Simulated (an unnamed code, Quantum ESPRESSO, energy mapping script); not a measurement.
# Spin model of VCl2O from collinear orders

How strongly do the moments of VCl2O couple under PBE+U (3.52 eV), QE, GBRV? The plan is to run several orders and fit a Heisenberg model.

Main program and level: Quantum ESPRESSO 7.5; PBE with U = 3.52 eV on V d, ortho-atomic projectors; plane waves, U on orthogonalised atomic orbitals unless named otherwise, collinear spin, no spin–orbit coupling.

### 1. The structure

The structure is orthorhombic, space group Immm (No. 71). Conventional cell: a = 3.518 Å, b = 3.642 Å, c = 13.089 Å, α = 90.00°, β = 90.00°, γ = 90.00°. Nearest to V lie 2 O at 1.82 Å and 4 Cl at 2.42 Å. Nearest to Cl lie 2 V at 2.42 Å. O has 2 V at 1.82 Å nearest. Farther neighbours and most contacts between anions are not listed.

As a file:

```cif
data_structure
_symmetry_space_group_name_H-M 'P 1'
_symmetry_Int_Tables_number 1
_cell_length_a 7.0172
_cell_length_b 7.0172
_cell_length_c 7.0172
_cell_angle_alpha 150.967
_cell_angle_beta 149.917
_cell_angle_gamma 42.299
_cell_volume 83.85
loop_
_atom_site_label
_atom_site_type_symbol
_atom_site_fract_x
_atom_site_fract_y
_atom_site_fract_z
_atom_site_occupancy
V1 V 0.50000 0.00000 0.50000 1
Cl2 Cl 0.62718 0.62718 0.00000 1
Cl3 Cl 0.37282 0.37282 0.00000 1
O4 O 0.00000 0.00000 0.00000 1
```

The cell comes from a database of computed structures, and need not be the one that the compound takes in experiment.

The U corrects the self-interaction that lets semilocal functionals spread d and f electrons too far. Its value here is typed, not computed. These runs use Quantum ESPRESSO.

### 2. A first run with parallel moments

One run in the crystal's own cell, under PBE with U = 2.56 eV on V d, ortho-atomic projectors, Quantum ESPRESSO with GBRV potentials, shows which elements keep a moment. Transition or f elements with 0.3 μB or more enter the spin model; moments induced on other atoms do not.

Input file pw.in:

```
&control
  calculation = 'scf'
  prefix = 'pw'
  outdir = './tmp/'
  pseudo_dir = './pseudo/'
  verbosity = 'low'
/
&system
  ibrav = 0
  nat = 4
  ntyp = 3
  ecutwfc = 45
  ecutrho = 360
  nbnd = 26
  occupations = 'smearing'
  smearing = 'fd'
  degauss = 0.00367493
  nspin = 2
  starting_magnetization(1) = 0.1538
/
&electrons
  conv_thr = 1.0e-08
  electron_maxstep = 120
  mixing_beta = 0.3
  mixing_mode = 'plain'
/
ATOMIC_SPECIES
  V 50.9415 V.upf
  Cl 35.4500 Cl.upf
  O 15.9990 O.upf
CELL_PARAMETERS angstrom
  -1.75894400 1.82108000 6.54454900
  1.75894400 -1.82108000 6.54454900
  1.75894400 1.82108000 -6.54454900
ATOMIC_POSITIONS crystal
  V 0.50000000 0.00000000 0.50000000
  Cl 0.62718200 0.62718200 0.00000000
  Cl 0.37281800 0.37281800 0.00000000
  O 0.00000000 0.00000000 0.00000000
K_POINTS automatic
  9 9 9 0 0 0
HUBBARD {ortho-atomic}
U V-3d 2.56
```

Command:

```sh
$ OMP_NUM_THREADS=1 mpirun -n 4 pw.x -nk 4 -in pw.in > pw.out
```

The log of the run:

```text
Program PWSCF v.7.5 starts
[...]
unit-cell volume          =     565.8709 (a.u.)^3
     number of atoms/cell      =            4
[...]
number of electrons       =        33.00
     number of Kohn-Sham states=           26
     kinetic-energy cutoff     =      45.0000  Ry
     charge density cutoff     =     360.0000  Ry
     scf convergence threshold =      1.0E-08
[...]
Exchange-correlation= SLA  PW   PBE  PBE
[...]
Hubbard projectors: ortho-atomic
     Hubbard parameters of DFT+U (Dudarev formulation) in eV:
[...]
atomic species   magnetization
[...]
8 Sym. Ops., with inversion, found
[...]
number of k points=   125  Fermi-Dirac smearing, width (Ry)=  0.0037
[...]
Number of occupied Hubbard levels =    3.0000
     Atomic wfc used for Hubbard projectors are orthogonalized
[...]
iteration #  1     ecut=    45.00 Ry     beta= 0.30
[...]
Number of occupied Hubbard levels =    2.4339
[...]
total energy              =    -243.79897433 Ry
     estimated scf accuracy    <       1.12553842 Ry
     total magnetization       =     1.00 Bohr mag/cell
     absolute magnetization    =     1.56 Bohr mag/cell
     iteration #  2     ecut=    45.00 Ry     beta= 0.30
[...]
total energy              =    -243.92712101 Ry
     estimated scf accuracy    <       1.04022477 Ry
     total magnetization       =     1.10 Bohr mag/cell
     absolute magnetization    =     2.52 Bohr mag/cell
     iteration #  3     ecut=    45.00 Ry     beta= 0.30
[...]
total energy              =    -244.09422421 Ry
     estimated scf accuracy    <       0.15102019 Ry
     total magnetization       =     1.00 Bohr mag/cell
     absolute magnetization    =     1.64 Bohr mag/cell
[...]
total energy              =    -244.12052159 Ry
[...]
iteration # 14     ecut=    45.00 Ry     beta= 0.30
[...]
total energy              =    -244.12052168 Ry
     estimated scf accuracy    <       0.00000002 Ry
     total magnetization       =     1.00 Bohr mag/cell
     absolute magnetization    =     1.49 Bohr mag/cell
     iteration # 15     ecut=    45.00 Ry     beta= 0.30
[...]
Magnetic moment per site  (integrated on atomic sphere of radius R)
     atom   1 (R=0.107)  charge=  9.2051  magn=  0.8669
     atom   2 (R=0.142)  charge=  5.2909  magn= -0.0322
     atom   3 (R=0.142)  charge=  5.2909  magn= -0.0322
     atom   4 (R=0.107)  charge=  5.0401  magn= -0.1385
     End of self-consistent calculation
     =================== HUBBARD OCCUPATIONS ===================
     ------------------------ ATOM    1 ------------------------
     Tr[ns(  1)] (up, down, total) =   2.27145  1.03793  3.30939
     Atomic magnetic moment for atom   1 =   1.23352
     SPIN  1
     eigenvalues:
       0.288  0.295  0.322  0.375  0.992
     eigenvectors (columns):
      -0.000  0.000 -0.000  0.491 -0.871
       0.000 -0.000  1.000  0.000  0.000
[...]
occupation matrix ns (before diag.):
[...]
SPIN  2
     eigenvalues:
[...]
eigenvectors (columns):
[...]
occupation matrix ns (before diag.):
[...]
0.109  0.000  0.000  0.260 -0.000
       0.000  0.000  0.000 -0.000  0.198
     Number of occupied Hubbard levels =    3.3094
     Number of k-points >= 100: set verbosity='high' to print the bands.
     the Fermi energy is     3.1419 ev
!    total energy              =    -244.12052171 Ry
     estimated scf accuracy    <          4.1E-09 Ry
     smearing contrib. (-TS)   =      -0.00000057 Ry
     internal energy E=F+TS    =    -244.12052114 Ry
     The total energy is F=E-TS. E is the sum of the following terms:
     one-electron contribution =    -190.70009336 Ry
     hartree contribution      =     104.47678200 Ry
     xc contribution           =     -45.59547039 Ry
     ewald contribution        =    -112.45756605 Ry
     Hubbard energy            =       0.15582666 Ry
     total magnetization       =     1.00 Bohr mag/cell
     absolute magnetization    =     1.49 Bohr mag/cell
     convergence has been achieved in  15 iterations
=------------------------------------------------------------------------------=
   JOB DONE.
=------------------------------------------------------------------------------=
```

Elapsed: 5 min, on 4 MPI ranks of Arm Neoverse V1, shared host; peak memory 1.2 GiB; 20 min of CPU time.

Spin moment in the sphere by atom:

```
atom  spin moment in the sphere (μB)
  V1                           0.867
 Cl2                          -0.032
 Cl3                          -0.032
  O4                          -0.139
```

The run ends ferromagnetic; V carries the moments.

### 3. Run 1 (parallel; cell A, 8 atoms)

The parallel order is the zero of energy for this cell and mesh.

The potential files are GBRV's for PBE; pw.x takes the functional from them.

Input file pw.in:

```
&control
  calculation = 'scf'
  prefix = 'pw'
  outdir = './tmp/'
  pseudo_dir = './pseudo/'
  verbosity = 'low'
/
&system
  ibrav = 0
  nat = 8
  ntyp = 3
  ecutwfc = 45
  ecutrho = 360
  nbnd = 48
  occupations = 'smearing'
  smearing = 'fd'
  degauss = 0.00367493
  nspin = 2
  starting_magnetization(1) = 0.1538
/
&electrons
  conv_thr = 2.0e-08
  electron_maxstep = 120
  mixing_beta = 0.3
  mixing_mode = 'plain'
/
ATOMIC_SPECIES
  V 50.9415 V.upf
  Cl 35.4500 Cl.upf
  O 15.9990 O.upf
CELL_PARAMETERS angstrom
  0.00000000 -3.64216000 0.00000000
  -1.75894400 1.82108000 -6.54454900
  7.03577600 0.00000000 0.00000000
ATOMIC_POSITIONS crystal
  V 0.50000000 0.00000000 0.00000000
  V 0.50000000 0.00000000 0.50000000
  Cl 0.37281800 0.74563600 0.68640900
  Cl 0.37281800 0.74563600 0.18640900
  Cl 0.62718200 0.25436400 0.81359100
  Cl 0.62718200 0.25436400 0.31359100
  O 0.00000000 0.00000000 0.00000000
  O 0.00000000 0.00000000 0.50000000
K_POINTS automatic
  7 7 4 0 0 0
HUBBARD {ortho-atomic}
U V-3d 3.52
```

The log of the run:

```text
[banner, memory and clock lines left out]
Program PWSCF v.7.5 starts
[...]
unit-cell volume          =    1131.7418 (a.u.)^3
     number of atoms/cell      =            8
[...]
number of electrons       =        66.00
     number of Kohn-Sham states=           48
     kinetic-energy cutoff     =      45.0000  Ry
     charge density cutoff     =     360.0000  Ry
     scf convergence threshold =      2.0E-08
[...]
Exchange-correlation= SLA  PW   PBE  PBE
[...]
Hubbard projectors: ortho-atomic
     Hubbard parameters of DFT+U (Dudarev formulation) in eV:
[...]
atomic species   magnetization
[...]
4 Sym. Ops., with inversion, found
[...]
number of k points=    60  Fermi-Dirac smearing, width (Ry)=  0.0037
[...]
Number of occupied Hubbard levels =    6.0000
     Atomic wfc used for Hubbard projectors are orthogonalized
[...]
iteration #  1     ecut=    45.00 Ry     beta= 0.30
[...]
Number of occupied Hubbard levels =    4.8266
[...]
total energy              =    -487.45277585 Ry
     estimated scf accuracy    <       2.29683884 Ry
     total magnetization       =     2.00 Bohr mag/cell
     absolute magnetization    =     3.35 Bohr mag/cell
     iteration #  2     ecut=    45.00 Ry     beta= 0.30
[...]
total energy              =    -487.76310979 Ry
     estimated scf accuracy    <       1.84868119 Ry
     total magnetization       =     2.22 Bohr mag/cell
     absolute magnetization    =     5.39 Bohr mag/cell
     iteration #  3     ecut=    45.00 Ry     beta= 0.30
[...]
total energy              =    -488.06010613 Ry
     estimated scf accuracy    <       0.29510374 Ry
     total magnetization       =     2.00 Bohr mag/cell
     absolute magnetization    =     3.54 Bohr mag/cell
     iteration #  4     ecut=    45.00 Ry     beta= 0.30
[...]
total energy              =    -488.10634237 Ry
     estimated scf accuracy    <       0.10070447 Ry
     total magnetization       =     2.00 Bohr mag/cell
     absolute magnetization    =     3.79 Bohr mag/cell
     iteration #  5     ecut=    45.00 Ry     beta= 0.30
[...]
total energy              =    -488.11761584 Ry
     estimated scf accuracy    <       0.03017415 Ry
     total magnetization       =     2.00 Bohr mag/cell
     absolute magnetization    =     3.86 Bohr mag/cell
     iteration #  6     ecut=    45.00 Ry     beta= 0.30
[...]
total energy              =    -488.12368136 Ry
     estimated scf accuracy    <       0.00333472 Ry
     total magnetization       =     2.00 Bohr mag/cell
     absolute magnetization    =     3.61 Bohr mag/cell
     iteration #  7     ecut=    45.00 Ry     beta= 0.30
[...]
total energy              =    -488.12410124 Ry
     estimated scf accuracy    <       0.00211342 Ry
     total magnetization       =     2.00 Bohr mag/cell
     absolute magnetization    =     3.47 Bohr mag/cell
     iteration #  8     ecut=    45.00 Ry     beta= 0.30
[...]
total energy              =    -488.12428495 Ry
     estimated scf accuracy    <       0.00092826 Ry
     total magnetization       =     2.00 Bohr mag/cell
     absolute magnetization    =     3.46 Bohr mag/cell
     iteration #  9     ecut=    45.00 Ry     beta= 0.30
[...]
total energy              =    -488.12456570 Ry
     estimated scf accuracy    <       0.00019342 Ry
     total magnetization       =     2.00 Bohr mag/cell
     absolute magnetization    =     3.41 Bohr mag/cell
     iteration # 10     ecut=    45.00 Ry     beta= 0.30
[...]
total energy              =    -488.12485434 Ry
     estimated scf accuracy    <       0.00009180 Ry
     total magnetization       =     2.00 Bohr mag/cell
     absolute magnetization    =     3.27 Bohr mag/cell
     iteration # 11     ecut=    45.00 Ry     beta= 0.30
[...]
total energy              =    -488.12489523 Ry
     estimated scf accuracy    <       0.00007769 Ry
     total magnetization       =     2.00 Bohr mag/cell
     absolute magnetization    =     3.21 Bohr mag/cell
     iteration # 12     ecut=    45.00 Ry     beta= 0.30
[...]
total energy              =    -488.12493033 Ry
     estimated scf accuracy    <       0.00000871 Ry
     total magnetization       =     2.00 Bohr mag/cell
     absolute magnetization    =     3.16 Bohr mag/cell
     iteration # 13     ecut=    45.00 Ry     beta= 0.30
[...]
total energy              =    -488.12494706 Ry
     estimated scf accuracy    <       0.00000458 Ry
     total magnetization       =     2.00 Bohr mag/cell
     absolute magnetization    =     3.12 Bohr mag/cell
     iteration # 14     ecut=    45.00 Ry     beta= 0.30
[...]
total energy              =    -488.12494835 Ry
     estimated scf accuracy    <       0.00000064 Ry
     total magnetization       =     2.00 Bohr mag/cell
     absolute magnetization    =     3.12 Bohr mag/cell
     iteration # 15     ecut=    45.00 Ry     beta= 0.30
[...]
total energy              =    -488.12494855 Ry
     estimated scf accuracy    <       0.00000007 Ry
     total magnetization       =     2.00 Bohr mag/cell
     absolute magnetization    =     3.12 Bohr mag/cell
     iteration # 16     ecut=    45.00 Ry     beta= 0.30
[...]
total energy              =    -488.12494861 Ry
     estimated scf accuracy    <       0.00000003 Ry
     total magnetization       =     2.00 Bohr mag/cell
     absolute magnetization    =     3.12 Bohr mag/cell
     iteration # 17     ecut=    45.00 Ry     beta= 0.30
[...]
Magnetic moment per site  (integrated on atomic sphere of radius R)
     atom   1 (R=0.206)  charge=  9.1949  magn=  0.8948
     atom   2 (R=0.206)  charge=  9.1942  magn=  0.8947
     atom   3 (R=0.274)  charge=  5.2945  magn= -0.0401
     atom   4 (R=0.274)  charge=  5.2944  magn= -0.0401
     atom   5 (R=0.274)  charge=  5.2944  magn= -0.0401
     atom   6 (R=0.274)  charge=  5.2945  magn= -0.0401
     atom   7 (R=0.206)  charge=  5.0454  magn= -0.1558
     atom   8 (R=0.206)  charge=  5.0460  magn= -0.1558
     End of self-consistent calculation
     =================== HUBBARD OCCUPATIONS ===================
     ------------------------ ATOM    1 ------------------------
     Tr[ns(  1)] (up, down, total) =   2.27562  1.00025  3.27586
     Atomic magnetic moment for atom   1 =   1.27537
     SPIN  1
     eigenvalues:
       0.287  0.295  0.322  0.378  0.993
     eigenvectors (columns):
      -0.000  0.000  0.000  0.491 -0.871
       0.000 -0.000  1.000  0.000  0.000
       1.000  0.000 -0.000  0.000  0.000
      -0.000  0.000 -0.000  0.871  0.491
      -0.000  1.000  0.000 -0.000 -0.000
     occupation matrix ns (before diag.):
       0.845 -0.000 -0.000 -0.263  0.000
      -0.000  0.322 -0.000  0.000  0.000
      -0.000 -0.000  0.287  0.000  0.000
      -0.263  0.000  0.000  0.526 -0.000
[...]
SPIN  2
     eigenvalues:
[...]
eigenvectors (columns):
[...]
occupation matrix ns (before diag.):
[...]
------------------------ ATOM    2 ------------------------
     Tr[ns(  2)] (up, down, total) =   2.27561  1.00024  3.27585
     Atomic magnetic moment for atom   2 =   1.27536
     SPIN  1
     eigenvalues:
[...]
eigenvectors (columns):
[...]
occupation matrix ns (before diag.):
[...]
SPIN  2
     eigenvalues:
[...]
eigenvectors (columns):
[...]
occupation matrix ns (before diag.):
       0.112 -0.000 -0.000  0.111  0.000
      -0.000  0.262 -0.000 -0.000  0.000
      -0.000 -0.000  0.182  0.000 -0.000
       0.111 -0.000  0.000  0.258 -0.000
       0.000  0.000 -0.000 -0.000  0.186
     Number of occupied Hubbard levels =    6.5517
     Number of k-points >= 100: set verbosity='high' to print the bands.
     the Fermi energy is     3.1331 ev
!    total energy              =    -488.12494864 Ry
     estimated scf accuracy    <          7.7E-09 Ry
     smearing contrib. (-TS)   =      -0.00000073 Ry
     internal energy E=F+TS    =    -488.12494791 Ry
     The total energy is F=E-TS. E is the sum of the following terms:
     one-electron contribution =    -381.18038362 Ry
     hartree contribution      =     208.73811911 Ry
     xc contribution           =     -91.18995225 Ry
     ewald contribution        =    -224.91513209 Ry
     Hubbard energy            =       0.42240095 Ry
     total magnetization       =     2.00 Bohr mag/cell
     absolute magnetization    =     3.12 Bohr mag/cell
     convergence has been achieved in  17 iterations
```

Run time: 4.5 min. Hardware: 4 MPI ranks; peak memory 1.5 GiB; 18 min of CPU time.

Spin moment in the sphere by atom:

```
atom  spin moment in the sphere (μB)
  V1                           0.895
  V2                           0.895
 Cl3                          -0.040
 Cl4                          -0.040
 Cl5                          -0.040
 Cl6                          -0.040
  O7                          -0.156
  O8                          -0.156
```

The run ends ferromagnetic.

(Continued in part 2 of 3.)

[Logs and program files are shortened in this print: banners, set-up blocks, solver, clock and traceback lines can be left out without a mark of their own.]

[Logs are printed without paths, hosts, clocks, repeated set-up lines and the standing remarks that a program may print on its own settings, such as how far it seeks lower states.]

[Hosts, paths, dates, database ids (printed as entryN), source tags and the programs' standing remarks are cut or masked in the printed files.]

[Where a cell is said to come from a database of computed structures, the database is the Materials Project.]
